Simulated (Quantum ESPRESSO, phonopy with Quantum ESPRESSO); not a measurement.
# Ge (Fd-3m): phonons against volume, part 5 of 7

Which modes of Ge drive its thermal expansion?

Measurements to reproduce:
- volume expansion coefficient 16.2 1e-6/K, heat capacity C_P per formula unit 23.3 J/mol/K and bulk modulus 78 GPa near room temperature (given in “High-Throughput Prediction of Finite-Temperature Properties using the Quasi-Harmonic Approximation”, 2016, arXiv:1603.06924)

Quantum ESPRESSO 7.5; DFT PBEsol, scalar-relativistic, plane waves, GBRV ultrasoft pseudopotentials.

So far. Step 3 (Relaxation): After the last step pw.x solved the final cell once more on a basis chosen for it, which moves the energy without moving the atoms. Step 4 (Self-consistent run): On a basis chosen for the relaxed cell the pressure is 0 GPa, small enough for phonons.

### Step 6. Phonons, k-mesh 10×10×10, supercell k mesh 5×5×5

This step: DFT PBEsol, scalar-relativistic, plane waves, GBRV ultrasoft pseudopotentials (phonopy with Quantum ESPRESSO 4.10.0 / 7.5).

Wall time 6.2 min (8 threads of Arm Neoverse V2, shared host); 50 min of CPU time.

This step gave:

```
point group                              : m-3m
highest frequency                        : 278.5 cm⁻¹
Debye temperature from the second moment : 382 K
lowest frequency on the path             : 0 cm⁻¹
zero-point energy                        : 0.06903 eV/cell
Γ frequencies                            : 0, 0, 0, 278.3, 278.3, 278.3 cm⁻¹ (negative: imaginary)
```

Phonopy, no LO-TO term. Phonon branches along the path, in cm⁻¹:

```
    point  branch 1  branch 2  branch 3  branch 4  branch 5  branch 6
        Γ         0         0         0       278       278       278
  halfway        48        48       132       273       273       275
        X        72        72       231       231       262       262
  halfway        71        90       224       228       264       266
        U        68       120       210       224       267       270
jump to K        68       120       210       224       267       270
  halfway        46        74       133       267       276       277
        Γ         0         0         0       278       278       278
  halfway        40        40       121       272       278       278
        L        57        57       212       232       276       276
  halfway        67       105       202       229       272       274
        W       105       105       214       214       269       269
  halfway        89        89       222       222       266       266
        X        72        72       231       231       262       262
```

The phonon branches as a text plot (rows in cm⁻¹):

```
    273 |*********       ************************************
    261 |         *********   ***            **              ****
    249 |          **                          *
    238 |                   **                  ****
    226 |            *******                        *****    ****
    215 |          **    **                      ****    ****
    203 |                                       *    *****
    191 |         *        *
    180 |                   **                 *
    168 |
    157 |       **            **
    145 |                                    **
    133 |     **                *
    122 |                 ****              *           *
    110 |                *       **                   ** **
     99 |    *          *     **                         * **
     87 |              *                   *         *  *    **
     75 |          ******       *  **               *  *       **
     64 |  **     *      *****           **       *****
     52 |     ****            ** **          *******
     41 |    *                  ***  *      *
     29 | ***                      **   *  *
     17 | *                          *   **
      6 |*                            ***
         Γ           X  U|K            Γ         L        W     X
```

Harmonic. Thermo, by row:

```
T (K)  F_vib (meV/atom)  S (J/mol-atom/K)  C_V (J/mol-atom/K)
    0             34.51                 0                   0
   50             33.73             4.416               6.987
  100             29.58              11.6               14.28
  150             21.79             18.33               18.73
  200             10.76             24.07               21.04
  250                -3             28.91               22.31
  300            -19.08             33.05               23.06
  350            -37.16             36.65               23.53
  400            -56.99             39.81               23.85
  450            -78.36             42.63               24.07
  500            -101.1             45.18               24.23
  550            -125.2             47.49               24.35
  600            -150.3             49.61               24.44
  650            -176.5             51.57               24.52
  700            -203.7             53.39               24.57
  750            -231.9             55.09               24.62
  800            -260.8             56.68               24.66
  850            -290.6             58.18               24.69
  900            -321.1             59.59               24.72
  950            -352.3             60.92               24.74
 1000            -384.2             62.19               24.76
```

The modes, Ge has structure finer than the step of the table below, so its rows give means over 10 cm⁻¹, whole bins alone (the curve runs from -10 to 297 cm⁻¹). Peaks (cm⁻¹: height): 63.3: 0.0442, 273.7: 0.200.

Phonopy on the run's constants, 17x17x17 mesh, Gaussian sigma 2.2 cm⁻¹. The modes, Ge by wavenumber; means over each step:

```
wavenumber (cm⁻¹)  modes, Ge (1/cm⁻¹/cell)
                0                   6.6e-5
               10                   6.7e-4
               20                  0.00251
               30                  0.00604
               40                   0.0115
               50                   0.0226
               60                   0.0404
               70                   0.0375
               80                   0.0232
               90                   0.0183
              100                   0.0172
              110                   0.0173
              120                   0.0127
              130                  0.00462
              140                  0.00408
              150                  0.00509
              160                  0.00630
              170                  0.00805
              180                   0.0105
              190                   0.0146
              200                   0.0226
              210                   0.0110
              220                  0.00946
              230                   0.0238
              240                   0.0191
              250                   0.0160
              260                   0.0242
              270                    0.137
              280                   0.0737
              290                   4.7e-5
```

No LO-TO term. Modes at Γ:

```
mode  frequency (cm⁻¹)  symmetry
   1               0.0       T1u
   2               0.0       T1u
   3               0.0       T1u
   4             278.3       T2g
   5             278.3       T2g
   6             278.3       T2g
```

Displacements in mode 4 (278.3 cm⁻¹), the largest set to 1:
```
Ge1  0.00  1.00  0.03
Ge2  0.00 -1.00 -0.03
```

No mode is imaginary beyond numerical noise along the path.

The time given is that of the 1 pw.x runs on displaced cells behind this step, not all of which are shown.

### Step 7. Self-consistent run, V/V0 1.015

A tight ground state at this cell gives the energy and pressure of this member.

This step: DFT PBEsol, scalar-relativistic, plane waves, GBRV ultrasoft pseudopotentials (Quantum ESPRESSO 7.5).

System of this step: Ge. Symmetry: Fd-3m, No. 227, cubic system. The conventional cell has a = 5.698 Å, b = 5.698 Å, c = 5.698 Å, α = 90.00°, β = 90.00°, γ = 90.00°. Ge has 4 Ge at 2.47 Å nearest.

Input file scf.in:

```
 &control
    calculation='scf',
    prefix='x',
    outdir='./tmp',
    pseudo_dir='./pseudo',
    tprnfor=.true.,
    tstress=.true.,
 /
 &system
    ibrav=0,
    nat=2,
    ntyp=1,
    ecutwfc=45.0,
    ecutrho=270.0,
    occupations='smearing',
    smearing='mv',
    degauss=0.02,
 /
 &electrons
    conv_thr=1.0d-12,
    mixing_beta=0.7,
    electron_maxstep=100,
 /
ATOMIC_SPECIES
 Ge     72.6300  Ge.upf
CELL_PARAMETERS angstrom
     0.000000000    2.848897254    2.848897254
     2.848897254    0.000000000    2.848897254
     2.848897254    2.848897254    0.000000000
ATOMIC_POSITIONS crystal
 Ge     0.000000000   0.000000000   0.000000000
 Ge     0.250000000   0.250000000   0.250000000
K_POINTS automatic
 12 12 12 0 0 0
```

On the command line:

```console
> OMP_NUM_THREADS=1 mpirun -n 8 pw.x -nk 8 -in scf.in > scf.out
```

The log of the run:

```text
[banner, memory and clock lines left out]
Program PWSCF v.7.5

     Message from routine setup:
     using ibrav=0 with symmetry is DISCOURAGED, use correct ibrav instead

     G-vector sticks info

     bravais-lattice index     =            0
     lattice parameter (alat)  =       7.6136  a.u.
     unit-cell volume          =     312.0735 (a.u.)^3
     number of atoms/cell      =            2
     number of atomic types    =            1
[...]
Total force =     0.000000     Total SCF correction =     0.000000

     Computing stress (Cartesian axis) and pressure

          total   stress  (Ry/bohr**3)                   (kbar)     P=       -9.69
  -0.00006589  -0.00000000  -0.00000000           -9.69       -0.00       -0.00
  -0.00000000  -0.00006589  -0.00000000           -0.00       -9.69       -0.00
  -0.00000000  -0.00000000  -0.00006589           -0.00       -0.00       -9.69

     XML data file, charge density, pseudopotentials, collected wavefunctions
[key lines of the parts left out:]
!    total energy              =    -426.38106174 Ry
the Fermi energy is     8.0466 ev
convergence has been achieved in   9 iterations
```

Run time: 5.8 s. Hardware: 8 MPI ranks; 45 s of CPU time.

The run ends at a pressure of -0.97 GPa.

### Step 8. Forces on a displaced cell, k-mesh 5×5×5 (run 2)

One atom (for the harmonic constants) or a pair of atoms (for the cubic ones) is moved by a few hundredths of an ångström; the forces on all atoms give a column of force constants. The threshold is tight because the forces are small.

System of this step: Ge. Symmetry: Cm, No. 8, monoclinic system. Conventional cell: a = 13.957 Å, b = 8.058 Å, c = 8.058 Å, α = 90.00°, β = 125.26°, γ = 90.00°. Ge has 4 Ge at 2.45 to 2.48 Å nearest. Nearest to Ge lie 4 Ge at 2.47 Å. Ge has 4 Ge at 2.47 Å nearest.

Input file disp-00001.in:

```
 &control
    calculation='scf',
    prefix='x',
    outdir='./tmp',
    pseudo_dir='./pseudo',
    tprnfor=.true.,
    disk_io='none',
 /
 &system
    ibrav=0,
    nat=16,
    ntyp=1,
    ecutwfc=45.0,
    ecutrho=270.0,
    occupations='smearing',
    smearing='mv',
    degauss=0.02,
 /
 &electrons
    conv_thr=1.0d-11,
    mixing_beta=0.7,
    electron_maxstep=100,
 /
ATOMIC_SPECIES
 Ge     72.6300  Ge.upf
CELL_PARAMETERS angstrom
     0.000000000    5.697794508    5.697794508
     5.697794508    0.000000000    5.697794508
     5.697794508    5.697794508    0.000000000
ATOMIC_POSITIONS crystal
 Ge     0.002482037   0.000000000   0.000000000
 Ge     0.500000000   0.000000000   0.000000000
 Ge     0.000000000   0.500000000   0.000000000
 Ge     0.500000000   0.500000000   0.000000000
 Ge     0.000000000   0.000000000   0.500000000
 Ge     0.500000000   0.000000000   0.500000000
 Ge     0.000000000   0.500000000   0.500000000
 Ge     0.500000000   0.500000000   0.500000000
 Ge     0.125000000   0.125000000   0.125000000
 Ge     0.625000000   0.125000000   0.125000000
 Ge     0.125000000   0.625000000   0.125000000
 Ge     0.625000000   0.625000000   0.125000000
 Ge     0.125000000   0.125000000   0.625000000
 Ge     0.625000000   0.125000000   0.625000000
 Ge     0.125000000   0.625000000   0.625000000
 Ge     0.625000000   0.625000000   0.625000000
K_POINTS automatic
 5 5 5 0 0 0
```

On the command line:

```console
> OMP_NUM_THREADS=1 mpirun -n 8 pw.x -nk 8 -in disp-00001.in > disp-00001.out
```

The log of the run:

```text
[banner, memory and clock lines left out]
Program PWSCF v.7.5

     Message from routine setup:
     using ibrav=0 with symmetry is DISCOURAGED, use correct ibrav instead

     G-vector sticks info

     bravais-lattice index     =            0
     lattice parameter (alat)  =      15.2272  a.u.
     unit-cell volume          =    2496.5884 (a.u.)^3
     number of atoms/cell      =           16
     number of atomic types    =            1
[...]
atom    2 type  1   force =     0.00000065    0.00049350    0.00049350
     atom    3 type  1   force =     0.00022509   -0.00032754    0.00026651
[...]
atom   15 type  1   force =    -0.00016216   -0.00005036   -0.00005036
     atom   16 type  1   force =     0.00016450   -0.00005045   -0.00005045

     Total force =     0.010403     Total SCF correction =     0.000009
     Message from routine punch:
     Nothing written, as per user request (disk_io='none')
[key lines of the parts left out:]
!    total energy              =   -3411.04681146 Ry
the Fermi energy is     8.0353 ev
convergence has been achieved in  12 iterations
```

The job ended after 6.4 min (8 MPI ranks).

### Step 9. Phonons, k-mesh 10×10×10, supercell k mesh 5×5×5 (run 2)

This step: DFT PBEsol, scalar-relativistic, plane waves, GBRV ultrasoft pseudopotentials (phonopy with Quantum ESPRESSO 4.10.0 / 7.5).

Wall time 6.4 min (8 threads).

Phonopy, no LO-TO term. Phonon branches along the path, in cm⁻¹:

```
    point  branch 1  branch 2  branch 3  branch 4  branch 5  branch 6
        Γ         0         0         0       273       273       273
  halfway        48        48       130       267       267       270
        X        73        73       227       227       256       256
  halfway        72        91       221       224       258       260
        U        70       120       206       219       261       264
jump to K        70       120       206       219       261       264
  halfway        47        74       131       262       270       272
        Γ         0         0         0       273       273       273
  halfway        40        40       119       266       272       272
        L        58        58       210       226       271       271
  halfway        69       105       200       224       267       268
        W       105       106       210       210       263       263
  halfway        90        90       219       219       260       260
        X        73        73       227       227       256       256
```

The phonon branches as a text plot (rows in cm⁻¹):

```
    267 |*********       ************************************
    256 |         *********   **             **              ****
    244 |          **                          *
    233 |                   **                  *
    222 |            *******                     ********    ****
    210 |          **    **                      ****    ****
    199 |                                       *    *****
    188 |         *        *
    176 |                   **                 *
    165 |
    154 |       **            **
    142 |                                    **
    131 |     **           *    *
    119 |                ** **              *          **
    108 |                        **                   *  ***
     97 |    *         **     **                         *  *
     85 |                                  *         *  *    **
     74 |          ********     *  **               * **       **
     63 |  **   ***        ***           **     ******
     51 |     **              *****          ***
     40 |    *                   **  *      *
     28 | ***                      **   *  *
     17 | *                          *   **
      6 |*                            ***
         Γ           X  U|K            Γ         L        W     X
```

No mode is imaginary beyond numerical noise along the path. The highest zone-centre mode (no LO–TO term) moved by -2.1 % for a volume change of +1.5 %.

The time given is that of the 1 pw.x runs on displaced cells behind this step, not all of which are shown.

### Step 10. Self-consistent run, V/V0 0.985

A tight ground state at this cell gives the energy and pressure of this member.

This step: DFT PBEsol, scalar-relativistic, plane waves, GBRV ultrasoft pseudopotentials (Quantum ESPRESSO 7.5).

System of this step: Ge. Symmetry: Fd-3m, No. 227, cubic system. Conventional cell: a = 5.641 Å, b = 5.641 Å, c = 5.641 Å, α = 90.00°, β = 90.00°, γ = 90.00°. Nearest to Ge lie 4 Ge at 2.44 Å.

scf.in, as its differences from that of step 7:

```diff
@@ -26,5 +26,5 @@
 CELL_PARAMETERS angstrom
-     0.000000000    2.848897254    2.848897254
-     2.848897254    0.000000000    2.848897254
-     2.848897254    2.848897254    0.000000000
+     0.000000000    2.820548137    2.820548137
+     2.820548137    0.000000000    2.820548137
+     2.820548137    2.820548137    0.000000000
 ATOMIC_POSITIONS crystal
```

On the command line:

```console
> OMP_NUM_THREADS=1 mpirun -n 8 pw.x -nk 8 -in scf.in > scf.out
```

The log of the run:

```text
[banner, memory and clock lines left out]
Program PWSCF v.7.5

     Message from routine setup:
     using ibrav=0 with symmetry is DISCOURAGED, use correct ibrav instead

     G-vector sticks info

     bravais-lattice index     =            0
     lattice parameter (alat)  =       7.5378  a.u.
     unit-cell volume          =     302.8497 (a.u.)^3
     number of atoms/cell      =            2
     number of atomic types    =            1
[...]
Total force =     0.000000     Total SCF correction =     0.000000

     Computing stress (Cartesian axis) and pressure

          total   stress  (Ry/bohr**3)                   (kbar)     P=       10.57
   0.00007185  -0.00000000  -0.00000000           10.57       -0.00       -0.00
  -0.00000000   0.00007185  -0.00000000           -0.00       10.57       -0.00
  -0.00000000  -0.00000000   0.00007185           -0.00       -0.00       10.57

     XML data file, charge density, pseudopotentials, collected wavefunctions
[key lines of the parts left out:]
!    total energy              =    -426.38095540 Ry
the Fermi energy is     8.4702 ev
convergence has been achieved in   9 iterations
```

Run time: 5.5 s. Hardware: 8 MPI ranks; 43 s of CPU time.

The run ends at a pressure of 1.06 GPa.

### Step 11. Forces on a displaced cell, k-mesh 6×6×6

One atom (for the harmonic constants) or a pair of atoms (for the cubic ones) is moved by a few hundredths of an ångström; the forces on all atoms give a column of force constants. The threshold is tight because the forces are small.

System of this step: Ge. Symmetry: Cm, No. 8, monoclinic system. Conventional cell: a = 13.818 Å, b = 7.978 Å, c = 7.978 Å, α = 90.00°, β = 125.26°, γ = 90.00°. Ge has 4 Ge at 2.43 to 2.46 Å nearest. Nearest to Ge lie 4 Ge at 2.44 Å. Ge has 4 Ge at 2.44 Å nearest. Nearest to Ge lie 4 Ge at 2.44 Å.

disp-00001.in, as its differences from that of step 8:

```diff
@@ -26,7 +26,7 @@
 CELL_PARAMETERS angstrom
-     0.000000000    5.697794508    5.697794508
-     5.697794508    0.000000000    5.697794508
-     5.697794508    5.697794508    0.000000000
+     0.000000000    5.641096274    5.641096274
+     5.641096274    0.000000000    5.641096274
+     5.641096274    5.641096274    0.000000000
 ATOMIC_POSITIONS crystal
- Ge     0.002482037   0.000000000   0.000000000
+ Ge     0.002506984   0.000000000   0.000000000
  Ge     0.500000000   0.000000000   0.000000000
@@ -47,2 +47,2 @@
 K_POINTS automatic
- 5 5 5 0 0 0
+ 6 6 6 0 0 0
```

On the command line:

```console
> OMP_NUM_THREADS=1 mpirun -n 8 pw.x -nk 8 -in disp-00001.in > disp-00001.out
```

The log of the run:

```text
[banner, memory and clock lines left out]
Program PWSCF v.7.5

     Message from routine setup:
     using ibrav=0 with symmetry is DISCOURAGED, use correct ibrav instead

     G-vector sticks info

     bravais-lattice index     =            0
     lattice parameter (alat)  =      15.0757  a.u.
     unit-cell volume          =    2422.7976 (a.u.)^3
     number of atoms/cell      =           16
     number of atomic types    =            1
[...]
atom    2 type  1   force =     0.00000160    0.00050860    0.00050860
     atom    3 type  1   force =     0.00024617   -0.00035814    0.00026079
[...]
atom   15 type  1   force =    -0.00016609   -0.00003162   -0.00003162
     atom   16 type  1   force =     0.00016789   -0.00003130   -0.00003130

     Total force =     0.011308     Total SCF correction =     0.000007
     Message from routine punch:
     Nothing written, as per user request (disk_io='none')
[key lines of the parts left out:]
!    total energy              =   -3411.04747030 Ry
the Fermi energy is     8.4704 ev
convergence has been achieved in  12 iterations
```

Elapsed: 11 min, on 8 MPI ranks; 86 min of CPU time.

[end of part 5 of 7]

[Logs are printed without paths, hosts, clocks, repeated set-up lines and the standing remarks that a program may print on its own settings, such as how far it seeks lower states.]

[Hosts, paths, dates, database ids (printed as entryN), source tags and the programs' standing remarks are cut or masked in the printed files.]

[A step with changed settings may run another functional than the one named; its input shows which.]

[Pressures of single members of a volume series are the stress at the run's cutoff; with an incomplete basis they can lie off −dE/dV of the same runs, and they are not shown converged.]
